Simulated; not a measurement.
# Al2ZnO4 (Gahnite): G0W0 under other settings

A base run on Al2ZnO4 (Gahnite), then changed inputs.

Main program and level: unnamed code; G0W0 on LDA, plane waves, PAW; PAW set soft_1.

This is a report of a sequence of runs, with most program output left out.

## (1) The structure

It takes space group Fd-3m (No. 227, cubic). The conventional cell has a = 8.085 Å, b = 8.085 Å, c = 8.085 Å, α = 90.00°, β = 90.00°, γ = 90.00°. Nearest to Al lie 6 O at 1.91 Å. Zn has 4 O at 1.95 Å nearest. O has 3 Al at 1.91 Å and 1 Zn at 1.95 Å nearest. Farther neighbours and most contacts between anions are not listed.

The cell and positions come from the Crystallography Open Database and are kept as given unless a step says otherwise.

## (2) The base run: 2×2×2 mesh, 336 empty bands, screening to 108 eV, PAW set soft_1 files

G0W0 replaces the xc potential by the self-energy, built once from these orbitals. Only a window of levels is corrected, while the sums run over the empty bands that the input names. This step takes PAW set soft_1 files.

Contents of input.yaml:

```yaml
crystal:
  lattice:
    - [0.0, 4.0427, 4.0427]
    - [4.0427, 0.0, 4.0427]
    - [4.0427, 4.0427, 0.0]
  atoms:
    - { symbol: Al, position: [0.125, 0.125, 0.125] }
    - { symbol: Al, position: [0.625, 0.125, 0.125] }
    - { symbol: Al, position: [0.125, 0.125, 0.625] }
    - { symbol: Al, position: [0.125, 0.625, 0.125] }
    - { symbol: Zn, position: [0.75, 0.75, 0.75] }
    - { symbol: Zn, position: [0.5, 0.5, 0.5] }
    - { symbol: O, position: [0.8894, 0.8894, 0.8894] }
    - { symbol: O, position: [0.9182, 0.3606, 0.3606] }
    - { symbol: O, position: [0.8894, 0.8894, 0.3318] }
    - { symbol: O, position: [0.3606, 0.9182, 0.3606] }
    - { symbol: O, position: [0.3318, 0.8894, 0.8894] }
    - { symbol: O, position: [0.3606, 0.3606, 0.3606] }
    - { symbol: O, position: [0.8894, 0.3318, 0.8894] }
    - { symbol: O, position: [0.3606, 0.3606, 0.9182] }
kpoints:
  mp_grid: { grid: [2, 2, 2] }
hamiltonian:
  xc: lda
  pseudopotentials: { kind: paw, paw: { folder: soft_1 }, xc_functional: pbe }
scf:
  occupations: { method: fixed }
gw:
  n_empty_bands: 336
  ecut_chi: 108
  qp_bands: [v4, c4]
  qp_kpoints: band_edges
  screening: { model: contour_deformation }
```

The run is started by

```
$ dft run input.yaml --threads 3 --pin off --max-ram 92160MiB --backend cuda --events-out ev --progress --plain --runs-dir out --devices 1 --max-vram 13GiB
```

It took 12 s on 1 × NVIDIA H100 80GB HBM3 (shared by 6 runs) with 3 threads of AMD EPYC 7R13 (Zen 3), shared host; peak memory 1.2 GiB.

Numbers from this step:

```
bands summed                                 : 378
RPA ε∞ on this mesh (eigenvalues)            : 3.718, 3.718, 3.718
plane waves in the screening matrix          : 331
q-points in the mesh                         : 8
G0W0 gap on the mesh                         : 6.453 eV
k of the valence top                         : 0, 0, 0
k of the conduction bottom                   : 0, 0, 0
starting gap on the mesh                     : 4.007 eV
Z at the valence top                         : 0.7883
Z at the conduction bottom                   : 0.8320
least direct G0W0 gap on the computed points : 6.453 eV
```

The gap on the mesh goes from 4.01 eV to 6.45 eV, a correction of +2.45 eV. Between the two edge states, bare exchange in place of the xc potential would open the gap by 11.36 eV, and correlation takes back 8.92 eV.

## (3) Variant: plasmon pole at a typed frequency

Edit input.yaml of step 2 so:

```diff
@@ -28,6 +28,7 @@
 gw:
-  n_empty_bands: 336
-  ecut_chi: 108
+  n_empty_bands: 300
+  ecut_chi: 100
   qp_bands: [v4, c4]
   qp_kpoints: band_edges
-  screening: { model: contour_deformation }
+  screening: { model: godby_needs }
+  plasmon_pole_fit_frequency: 25
```

The job ended after 7.7 s (1 × NVIDIA H100 80GB HBM3 (shared by 6 runs) with 3 threads; peak memory 1.2 GiB).

The G0W0 gap on the mesh is 6.451 eV.

Against the base:

```csv
setting,base,variant
empty bands,336,300
screening cutoff (eV),108,100
frequency model,contour deformation,plasmon pole
plasmon pole fit frequency,-,25
```

```csv
quantity,variant,base
starting gap on the mesh,4.007,4.007
G0W0 gap on the mesh,6.451,6.453
least direct G0W0 gap on the computed points,6.451,6.453
Z at the valence top,0.801,0.788
Z at the conduction bottom,0.842,0.832
```

## (4) Variant: accuracy level

Edit input.yaml of step 3 so:

```diff
@@ -32,3 +32,3 @@
   qp_kpoints: band_edges
-  screening: { model: godby_needs }
-  plasmon_pole_fit_frequency: 25
+  screening: { model: contour_deformation }
+accuracy: high
```

Run time: 7.8 s. Hardware: 1 × NVIDIA H100 80GB HBM3 (shared by 6 runs) with 3 threads; peak memory 1.2 GiB; 11 s of CPU time.

The G0W0 gap on the mesh is 6.429 eV.

Against the base:

```csv
setting,base,variant
empty bands,336,300
screening cutoff (eV),108,100
accuracy,-,high
```

```csv
quantity,variant,base
starting gap on the mesh,4.007,4.007
G0W0 gap on the mesh,6.429,6.453
least direct G0W0 gap on the computed points,6.429,6.453
Z at the valence top,0.789,0.788
Z at the conduction bottom,0.832,0.832
```

## (5) What came out

| Quantity | Value |
| --- | --- |
| base | 6.45 eV, 12 s |
| plasmon pole at a typed frequency | 6.45 eV, 7.7 s |
| accuracy level | 6.43 eV, 7.8 s |

In words: Plasmon pole at a typed frequency: the gap moves by −0.002 eV. The variant differs from the base in empty bands, screening cutoff, frequency model and plasmon pole fit frequency together, so the change can't be laid to one of them. Accuracy level: the gap moves by −0.02 eV. The variant differs from the base in empty bands, screening cutoff and accuracy together, so the change can't be laid to one of them. All runs here use a coarse mesh and modest cutoffs; they test settings and are not final values. The 2×2×2 mesh is coarse for this cell (its supercell is 11 Å along the shortest edge). The RPA ε∞ on it, from the LDA start, is 3.72; such meshes misread the long-range screening, most where the gap is narrow. A d shell, filled or nearly so, lies near the gap. One-shot GW converges very slowly in bands there, not always from below, and on a semilocal start the gap tends to come out low; starts rich in exact exchange can overshoot instead.

[Paths, hosts, dates, memory and timing lines, banners, echoed tables and standing remarks are left out of the program output.]

[Logs are printed without paths, hosts, clocks, repeated set-up lines and the standing remarks that a program may print on its own settings, such as how far it seeks lower states.]

[Runs of the session that timed out or met a known fault of the program may be left out.]

[Cells called generated may have been cut or substituted from an entry of the Crystallography Open Database or the Materials Project.]

[Hosts, paths, dates, database ids (printed as entryN), source tags and the programs' standing remarks are cut or masked in the printed files.]
